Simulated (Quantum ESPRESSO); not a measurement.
# PbSe (Clausthalite): converging a phonon run, part 5 of 6

Aim: how the phonons of PbSe (Clausthalite) move with one setting, and at what cost.

Quantum ESPRESSO 7.5; DFT LDA, scalar-relativistic, plane waves, PseudoDojo norm-conserving pseudopotentials.

So far. Step 29 (Zone-centre response, k mesh 12×12×12): The highest optical mode lies at 46.5 cm⁻¹, +77.7 from the run before. Step 32 (The series together: k divisions): The loosest runs are far off; in its optical modes the run next to the reference lies 77.72 cm⁻¹ from it. The relaxed cell has a = 6.041 Å (conventional setting).

## (46) Linear response at Γ, conv_thr 1e-06 Ry

It starts from a fresh copy of the ground state of step 45.

ph.in reads:

```
phonons
&inputph
   prefix = 'x'
   outdir = './tmp'
   fildyn = 's.dyn'
   tr2_ph = 1.0d-18
   alpha_mix(1) = 0.4
   nmix_ph = 8
/
0.000000000000 0.000000000000 0.000000000000
```

Run with:

```sh
$ OMP_NUM_THREADS=1 mpirun -n 4 ph.x -nk 4 -in ph.in > ph.out
```

Output:

```text
[banners, grids, parts of the stress and lines that vanish by symmetry left out]
[banner, memory and clock lines left out]
Program PHONON v.7.5

[...]
Exchange-correlation= PW
                           (   1   4   0   0   0   0   0)
[...]
kinetic-energy cut-off    =      86.0000  Ry
     charge density cut-off    =     344.0000  Ry
     convergence threshold     =      1.0E-18
[...]
Exchange-correlation= PW
                           (   1   4   0   0   0   0   0)
[...]
q = (   0.0000000   0.0000000   0.0000000 )
     49 Sym.Ops. (with q -> -q+G )
     G cutoff = 1135.6313  (  39957 G-vectors)     FFT grid: ( 48, 48, 48)
     number of k points=    72  Gaussian smearing, width (Ry)=  0.0020
[...]
Mode symmetry, O_h (m-3m)  point group:
[...]
Representation #   1 modes #   1   2   3
[...]
thresh= 1.000E-02 alpha_mix =  0.400 |ddv_scf|^2 =  4.041E-06
      iter #   2   av.it.:  15.8
      thresh= 2.010E-04 alpha_mix =  0.400 |ddv_scf|^2 =  6.093E-08
```

Wall time 87 s (4 MPI ranks of Arm Neoverse V1, shared host).

The run was cut off at its time limit.

## (47) Self-consistent run for the response, conv_thr 1e-08 Ry

scf.in reads:

```
&control
   calculation = 'scf'
   prefix = 'x'
   outdir = './tmp'
   pseudo_dir = './pseudo'
   tprnfor = .true.
   tstress = .true.
/
&system
   ibrav = 2
   celldm(1) = 11.41614124
   nat = 2
   ntyp = 2
   ecutwfc = 86.0
   occupations = 'smearing'
   smearing = 'gaussian'
   degauss = 0.002
/
&electrons
   conv_thr = 1.0d-08
   mixing_beta = 0.7
   electron_maxstep = 100
/
ATOMIC_SPECIES
 Pb    207.2000  Pb.upf
 Se     78.9710  Se.upf
ATOMIC_POSITIONS crystal
 Pb     0.000000000   0.000000000   0.000000000
 Se     0.500000000   0.500000000   0.500000000
K_POINTS automatic
 12 12 12 0 0 0
```

Run with:

```sh
$ OMP_NUM_THREADS=1 mpirun -n 4 pw.x -nk 4 -in scf.in > scf.out
```

Output:

```text
[banners, grids, parts of the stress and lines that vanish by symmetry left out]
[banner, memory and clock lines left out]
Program PWSCF v.7.5

[...]
kinetic-energy cutoff     =      86.0000  Ry
     charge density cutoff     =     344.0000  Ry
     scf convergence threshold =      1.0E-08
[...]
Exchange-correlation= SLA  PW   NOGX NOGC
                           (   1   4   0   0   0   0   0)
[...]
48 Sym. Ops., with inversion, found
[...]
number of k points=    72  Gaussian smearing, width (Ry)=  0.0020
[...]
End of self-consistent calculation
[...]
the Fermi energy is     9.8652 ev
!    total energy              =    -382.96279847 Ry
[...]
convergence has been achieved in   8 iterations
[...]
atom    1 type  1   force =     0.00000000    0.00000000    0.00000000
     atom    2 type  2   force =     0.00000000    0.00000000   -0.00000000
     Total force =     0.000000     Total SCF correction =     0.000000
[...]
total   stress  (Ry/bohr**3)                   (kbar)     P=        0.09
[...]
XML data file, charge density, pseudopotentials, collected wavefunctions
```

Elapsed: 27 s, on 4 MPI ranks.

## (48) Zone-centre response, conv_thr 1e-08 Ry

It starts from a fresh copy of the ground state of step 47.

ph.in is that of step 46.

Run with:

```sh
$ OMP_NUM_THREADS=1 mpirun -n 4 ph.x -nk 4 -in ph.in > ph.out
```

Output:

```text
[banners, grids, parts of the stress and lines that vanish by symmetry left out]
[banner, memory and clock lines left out]
Program PHONON v.7.5

[...]
Exchange-correlation= PW
                           (   1   4   0   0   0   0   0)
[...]
kinetic-energy cut-off    =      86.0000  Ry
     charge density cut-off    =     344.0000  Ry
     convergence threshold     =      1.0E-18
[...]
Exchange-correlation= PW
                           (   1   4   0   0   0   0   0)
[...]
q = (   0.0000000   0.0000000   0.0000000 )
     49 Sym.Ops. (with q -> -q+G )
     G cutoff = 1135.6313  (  39957 G-vectors)     FFT grid: ( 48, 48, 48)
     number of k points=    72  Gaussian smearing, width (Ry)=  0.0020
[...]
Mode symmetry, O_h (m-3m)  point group:
[...]
Representation #   1 modes #   1   2   3
[...]
thresh= 2.010E-04 alpha_mix =  0.400 |ddv_scf|^2 =  6.092E-08
      iter #   3   av.it.:  16.3
      thresh= 2.468E-05 alpha_mix =  0.400 |ddv_scf|^2 =  2.546E-09
```

It took 97 s on 4 MPI ranks.

The run was cut off at its time limit.

## (49) Ground state, conv_thr 1e-10 Ry

Changes to scf.in since step 47:

```diff
@@ -19,3 +19,3 @@
 &electrons
-   conv_thr = 1.0d-08
+   conv_thr = 1.0d-10
    mixing_beta = 0.7
```

Run with:

```sh
$ OMP_NUM_THREADS=1 mpirun -n 4 pw.x -nk 4 -in scf.in > scf.out
```

Output:

```text
[banners, grids, parts of the stress and lines that vanish by symmetry left out]
[banner, memory and clock lines left out]
Program PWSCF v.7.5

[...]
kinetic-energy cutoff     =      86.0000  Ry
     charge density cutoff     =     344.0000  Ry
     scf convergence threshold =      1.0E-10
[...]
Exchange-correlation= SLA  PW   NOGX NOGC
                           (   1   4   0   0   0   0   0)
[...]
48 Sym. Ops., with inversion, found
[...]
number of k points=    72  Gaussian smearing, width (Ry)=  0.0020
[...]
End of self-consistent calculation
[...]
the Fermi energy is     9.8653 ev
!    total energy              =    -382.96279847 Ry
[...]
convergence has been achieved in  10 iterations
[...]
atom    1 type  1   force =     0.00000000    0.00000000    0.00000000
     atom    2 type  2   force =     0.00000000   -0.00000000    0.00000000
     Total force =     0.000000     Total SCF correction =     0.000000
[...]
total   stress  (Ry/bohr**3)                   (kbar)     P=        0.03
[...]
XML data file, charge density, pseudopotentials, collected wavefunctions
```

Elapsed: 31 s, on 4 MPI ranks.

## (50) Zone-centre response, conv_thr 1e-10 Ry

It starts from a fresh copy of the ground state of step 49.

ph.in is that of step 48.

Run with:

```sh
$ OMP_NUM_THREADS=1 mpirun -n 4 ph.x -nk 4 -in ph.in > ph.out
```

Output:

```text
[banners, grids, parts of the stress and lines that vanish by symmetry left out]
[banner, memory and clock lines left out]
Program PHONON v.7.5

[...]
Exchange-correlation= PW
                           (   1   4   0   0   0   0   0)
[...]
kinetic-energy cut-off    =      86.0000  Ry
     charge density cut-off    =     344.0000  Ry
     convergence threshold     =      1.0E-18
[...]
Exchange-correlation= PW
                           (   1   4   0   0   0   0   0)
[...]
q = (   0.0000000   0.0000000   0.0000000 )
     49 Sym.Ops. (with q -> -q+G )
     G cutoff = 1135.6313  (  39957 G-vectors)     FFT grid: ( 48, 48, 48)
     number of k points=    72  Gaussian smearing, width (Ry)=  0.0020
[...]
Mode symmetry, O_h (m-3m)  point group:
[...]
Representation #   1 modes #   1   2   3
[...]
thresh= 2.010E-04 alpha_mix =  0.400 |ddv_scf|^2 =  6.092E-08
      iter #   3   av.it.:  16.3
      thresh= 2.468E-05 alpha_mix =  0.400 |ddv_scf|^2 =  2.546E-09
```

The job ended after 1.9 min (4 MPI ranks).

The run was cut off at its time limit.

## (51) Self-consistent run for the response, conv_thr 1e-12 Ry

Changes to scf.in since step 49:

```diff
@@ -19,3 +19,3 @@
 &electrons
-   conv_thr = 1.0d-10
+   conv_thr = 1.0d-12
    mixing_beta = 0.7
```

Run with:

```sh
$ OMP_NUM_THREADS=1 mpirun -n 4 pw.x -nk 4 -in scf.in > scf.out
```

Output:

```text
[banners, grids, parts of the stress and lines that vanish by symmetry left out]
[banner, memory and clock lines left out]
Program PWSCF v.7.5

[...]
kinetic-energy cutoff     =      86.0000  Ry
     charge density cutoff     =     344.0000  Ry
     scf convergence threshold =      1.0E-12
[...]
Exchange-correlation= SLA  PW   NOGX NOGC
                           (   1   4   0   0   0   0   0)
[...]
48 Sym. Ops., with inversion, found
[...]
number of k points=    72  Gaussian smearing, width (Ry)=  0.0020
[...]
End of self-consistent calculation
[...]
the Fermi energy is     9.8653 ev
!    total energy              =    -382.96279847 Ry
[...]
convergence has been achieved in  12 iterations
[...]
atom    1 type  1   force =     0.00000000    0.00000000    0.00000000
     atom    2 type  2   force =     0.00000000    0.00000000    0.00000000
     Total force =     0.000000     Total SCF correction =     0.000000
[...]
total   stress  (Ry/bohr**3)                   (kbar)     P=        0.02
[...]
XML data file, charge density, pseudopotentials, collected wavefunctions
```

Run time: 36 s. Hardware: 4 MPI ranks.

## (52) Linear response at Γ, conv_thr 1e-12 Ry

It starts from a fresh copy of the ground state of step 51.

ph.in is that of step 50.

Run with:

```sh
$ OMP_NUM_THREADS=1 mpirun -n 4 ph.x -nk 4 -in ph.in > ph.out
```

Output:

```text
[banners, grids, parts of the stress and lines that vanish by symmetry left out]
[banner, memory and clock lines left out]
Program PHONON v.7.5

[...]
Exchange-correlation= PW
                           (   1   4   0   0   0   0   0)
[...]
kinetic-energy cut-off    =      86.0000  Ry
     charge density cut-off    =     344.0000  Ry
     convergence threshold     =      1.0E-18
[...]
Exchange-correlation= PW
                           (   1   4   0   0   0   0   0)
[...]
q = (   0.0000000   0.0000000   0.0000000 )
     49 Sym.Ops. (with q -> -q+G )
     G cutoff = 1135.6313  (  39957 G-vectors)     FFT grid: ( 48, 48, 48)
     number of k points=    72  Gaussian smearing, width (Ry)=  0.0020
[...]
Mode symmetry, O_h (m-3m)  point group:
[...]
Representation #   1 modes #   1   2   3
[...]
thresh= 2.468E-05 alpha_mix =  0.400 |ddv_scf|^2 =  2.546E-09
      iter #   4   av.it.:  15.4
      thresh= 5.046E-06 alpha_mix =  0.400 |ddv_scf|^2 =  6.803E-10
```

Run time: 2.6 min. Hardware: 4 MPI ranks.

The run was cut off at its time limit.

## (53) Linear response at Γ, tr2_ph 1e-08

tr2_ph bounds the squared change of the induced potential; errors in the frequencies go with its root.

It starts from a fresh copy of the ground state of step 51.

Changes to ph.in since step 52:

```diff
@@ -5,3 +5,3 @@
    fildyn = 's.dyn'
-   tr2_ph = 1.0d-18
+   tr2_ph = 1.0d-08
    alpha_mix(1) = 0.4
```

Output:

```text
[banners, grids, parts of the stress and lines that vanish by symmetry left out]
[banner, memory and clock lines left out]
Program PHONON v.7.5

     ./tmp/x.save/

     IMPORTANT: XC functional enforced from input :
     Exchange-correlation= PW
                           (   1   4   0   0   0   0   0)
     Any further DFT definition will be discarded
     Please, verify this is what you really want

     G-vector sticks info

     Reading collected, re-writing distributed wavefunctions in ./tmp/

     Number and degeneracy of irreps per q-point
       N         xq(1)         xq(2)         xq(3)   N irreps
       1   0.000000000   0.000000000   0.000000000       2
        3   3

     Calculation of q =    0.0000000   0.0000000   0.0000000

     phonons

     bravais-lattice index     =            2
     lattice parameter (alat)  =      11.4161  a.u.
     unit-cell volume          =     371.9615 (a.u.)^3
     number of atoms/cell      =            2
     number of atomic types    =            2
     kinetic-energy cut-off    =      86.0000  Ry
     charge density cut-off    =     344.0000  Ry
     convergence threshold     =      1.0E-08
     beta                      =       0.4000
     number of iterations used =            8
     Exchange-correlation= PW
                           (   1   4   0   0   0   0   0)

     celldm(1)=   11.41614  celldm(2)=    0.00000  celldm(3)=    0.00000
     celldm(4)=    0.00000  celldm(5)=    0.00000  celldm(6)=    0.00000

     crystal axes: (cart. coord. in units of alat)
               a(1) = ( -0.5000  0.0000  0.5000 )
               a(2) = (  0.0000  0.5000  0.5000 )
               a(3) = ( -0.5000  0.5000  0.0000 )

     reciprocal axes: (cart. coord. in units 2 pi/alat)
               b(1) = ( -1.0000 -1.0000  1.0000 )
               b(2) = (  1.0000  1.0000  1.0000 )
               b(3) = ( -1.0000  1.0000 -1.0000 )

     Atoms inside the unit cell:

     Cartesian axes

     site n.  atom      mass           positions (alat units)
        1  Pb    207.2000   tau(    1) = (    0.00000    0.00000    0.00000  )
        2  Se     78.9710   tau(    2) = (   -0.50000    0.50000    0.50000  )

     Computing dynamical matrix for
                    q = (   0.0000000   0.0000000   0.0000000 )

     49 Sym.Ops. (with q -> -q+G )

     G cutoff = 1135.6313  (  39957 G-vectors)     FFT grid: ( 48, 48, 48)

     number of k points=    72  Gaussian smearing, width (Ry)=  0.0020
                       cart. coord. in units 2pi/alat
        k(    1) = (   0.0000000   0.0000000   0.0000000), wk =   0.0011574
        k(    2) = (  -0.0833333   0.0833333  -0.0833333), wk =   0.0092593
        k(    3) = (  -0.1666667   0.1666667  -0.1666667), wk =   0.0092593
        [... further k-points left out ...]

     PseudoPot. # 1 for Pb read from file:
     ./pseudo/Pb.upf
     Pseudo is Norm-conserving + core correction, Zval = 14.0

     PseudoPot. # 2 for Se read from file:
     ./pseudo/Se.upf
     Pseudo is Norm-conserving + core correction, Zval = 16.0

     Mode symmetry, O_h (m-3m)  point group:

     Atomic displacements:
     There are    2 irreducible representations

     Representation     1      3 modes -  To be done

     Representation     2      3 modes -  To be done

     Alpha used in Ewald sum =   2.8000

     Representation #   1 modes #   1   2   3

     Self-consistent Calculation
```

Elapsed: 18 s, on 4 MPI ranks.

The run was cut off at its time limit.

## (54) Zone-centre response, tr2_ph 1e-10

It starts from a fresh copy of the ground state of step 51.

Changes to ph.in since step 53:

```diff
@@ -5,3 +5,3 @@
    fildyn = 's.dyn'
-   tr2_ph = 1.0d-08
+   tr2_ph = 1.0d-10
    alpha_mix(1) = 0.4
```

Output:

```text
[banners, grids, parts of the stress and lines that vanish by symmetry left out]
[banner, memory and clock lines left out]
Program PHONON v.7.5

     ./tmp/x.save/

     IMPORTANT: XC functional enforced from input :
     Exchange-correlation= PW
                           (   1   4   0   0   0   0   0)
     Any further DFT definition will be discarded
     Please, verify this is what you really want

     G-vector sticks info

     Reading collected, re-writing distributed wavefunctions in ./tmp/

     Number and degeneracy of irreps per q-point
       N         xq(1)         xq(2)         xq(3)   N irreps
       1   0.000000000   0.000000000   0.000000000       2
        3   3

     Calculation of q =    0.0000000   0.0000000   0.0000000

     phonons

     bravais-lattice index     =            2
     lattice parameter (alat)  =      11.4161  a.u.
     unit-cell volume          =     371.9615 (a.u.)^3
     number of atoms/cell      =            2
     number of atomic types    =            2
     kinetic-energy cut-off    =      86.0000  Ry
     charge density cut-off    =     344.0000  Ry
     convergence threshold     =      1.0E-10
     beta                      =       0.4000
     number of iterations used =            8
     Exchange-correlation= PW
                           (   1   4   0   0   0   0   0)

     celldm(1)=   11.41614  celldm(2)=    0.00000  celldm(3)=    0.00000
     celldm(4)=    0.00000  celldm(5)=    0.00000  celldm(6)=    0.00000

     crystal axes: (cart. coord. in units of alat)
               a(1) = ( -0.5000  0.0000  0.5000 )
               a(2) = (  0.0000  0.5000  0.5000 )
               a(3) = ( -0.5000  0.5000  0.0000 )

     reciprocal axes: (cart. coord. in units 2 pi/alat)
               b(1) = ( -1.0000 -1.0000  1.0000 )
               b(2) = (  1.0000  1.0000  1.0000 )
               b(3) = ( -1.0000  1.0000 -1.0000 )

     Atoms inside the unit cell:

     Cartesian axes

     site n.  atom      mass           positions (alat units)
        1  Pb    207.2000   tau(    1) = (    0.00000    0.00000    0.00000  )
        2  Se     78.9710   tau(    2) = (   -0.50000    0.50000    0.50000  )

     Computing dynamical matrix for
                    q = (   0.0000000   0.0000000   0.0000000 )

     49 Sym.Ops. (with q -> -q+G )

     G cutoff = 1135.6313  (  39957 G-vectors)     FFT grid: ( 48, 48, 48)

     number of k points=    72  Gaussian smearing, width (Ry)=  0.0020
                       cart. coord. in units 2pi/alat
        k(    1) = (   0.0000000   0.0000000   0.0000000), wk =   0.0011574
        k(    2) = (  -0.0833333   0.0833333  -0.0833333), wk =   0.0092593
        k(    3) = (  -0.1666667   0.1666667  -0.1666667), wk =   0.0092593
        [... further k-points left out ...]

     PseudoPot. # 1 for Pb read from file:
     ./pseudo/Pb.upf
     Pseudo is Norm-conserving + core correction, Zval = 14.0

     PseudoPot. # 2 for Se read from file:
     ./pseudo/Se.upf
     Pseudo is Norm-conserving + core correction, Zval = 16.0

     Mode symmetry, O_h (m-3m)  point group:

     Atomic displacements:
     There are    2 irreducible representations

     Representation     1      3 modes -  To be done

     Representation     2      3 modes -  To be done

     Alpha used in Ewald sum =   2.8000

     Representation #   1 modes #   1   2   3

     Self-consistent Calculation
```

The job ended after 19 s (4 MPI ranks).

The run was cut off at its time limit.

## (55) Zone-centre response, tr2_ph 1e-12

It starts from a fresh copy of the ground state of step 51.

Changes to ph.in since step 54:

```diff
@@ -5,3 +5,3 @@
    fildyn = 's.dyn'
-   tr2_ph = 1.0d-10
+   tr2_ph = 1.0d-12
    alpha_mix(1) = 0.4
```

Output:

```text
[banners, grids, parts of the stress and lines that vanish by symmetry left out]
[banner, memory and clock lines left out]
Program PHONON v.7.5

     ./tmp/x.save/

     IMPORTANT: XC functional enforced from input :
     Exchange-correlation= PW
                           (   1   4   0   0   0   0   0)
     Any further DFT definition will be discarded
     Please, verify this is what you really want

     G-vector sticks info

     Reading collected, re-writing distributed wavefunctions in ./tmp/

     Number and degeneracy of irreps per q-point
       N         xq(1)         xq(2)         xq(3)   N irreps
       1   0.000000000   0.000000000   0.000000000       2
        3   3

     Calculation of q =    0.0000000   0.0000000   0.0000000

     phonons

     bravais-lattice index     =            2
     lattice parameter (alat)  =      11.4161  a.u.
     unit-cell volume          =     371.9615 (a.u.)^3
     number of atoms/cell      =            2
     number of atomic types    =            2
     kinetic-energy cut-off    =      86.0000  Ry
     charge density cut-off    =     344.0000  Ry
     convergence threshold     =      1.0E-12
     beta                      =       0.4000
     number of iterations used =            8
     Exchange-correlation= PW
                           (   1   4   0   0   0   0   0)

     celldm(1)=   11.41614  celldm(2)=    0.00000  celldm(3)=    0.00000
     celldm(4)=    0.00000  celldm(5)=    0.00000  celldm(6)=    0.00000

     crystal axes: (cart. coord. in units of alat)
               a(1) = ( -0.5000  0.0000  0.5000 )
               a(2) = (  0.0000  0.5000  0.5000 )
               a(3) = ( -0.5000  0.5000  0.0000 )

     reciprocal axes: (cart. coord. in units 2 pi/alat)
               b(1) = ( -1.0000 -1.0000  1.0000 )
               b(2) = (  1.0000  1.0000  1.0000 )
               b(3) = ( -1.0000  1.0000 -1.0000 )

     Atoms inside the unit cell:

     Cartesian axes

     site n.  atom      mass           positions (alat units)
        1  Pb    207.2000   tau(    1) = (    0.00000    0.00000    0.00000  )
        2  Se     78.9710   tau(    2) = (   -0.50000    0.50000    0.50000  )

     Computing dynamical matrix for
                    q = (   0.0000000   0.0000000   0.0000000 )

     49 Sym.Ops. (with q -> -q+G )

     G cutoff = 1135.6313  (  39957 G-vectors)     FFT grid: ( 48, 48, 48)

     number of k points=    72  Gaussian smearing, width (Ry)=  0.0020
                       cart. coord. in units 2pi/alat
        k(    1) = (   0.0000000   0.0000000   0.0000000), wk =   0.0011574
        k(    2) = (  -0.0833333   0.0833333  -0.0833333), wk =   0.0092593
        k(    3) = (  -0.1666667   0.1666667  -0.1666667), wk =   0.0092593
        [... further k-points left out ...]

     PseudoPot. # 1 for Pb read from file:
     ./pseudo/Pb.upf
     Pseudo is Norm-conserving + core correction, Zval = 14.0

     PseudoPot. # 2 for Se read from file:
     ./pseudo/Se.upf
     Pseudo is Norm-conserving + core correction, Zval = 16.0

     Mode symmetry, O_h (m-3m)  point group:

     Atomic displacements:
     There are    2 irreducible representations

     Representation     1      3 modes -  To be done

     Representation     2      3 modes -  To be done

     Alpha used in Ewald sum =   2.8000

     Representation #   1 modes #   1   2   3

     Self-consistent Calculation
```

The job ended after 19 s (4 MPI ranks).

The run was cut off at its time limit.

[end of part 5 of 6]

[Host names and launcher messages were left out of these logs when they were recorded.]

[Logs are printed without paths, hosts, clocks, repeated set-up lines and the standing remarks that a program may print on its own settings, such as how far it seeks lower states.]

[Hosts, paths, dates, database ids (printed as entryN), source tags and the programs' standing remarks are cut or masked in the printed files.]
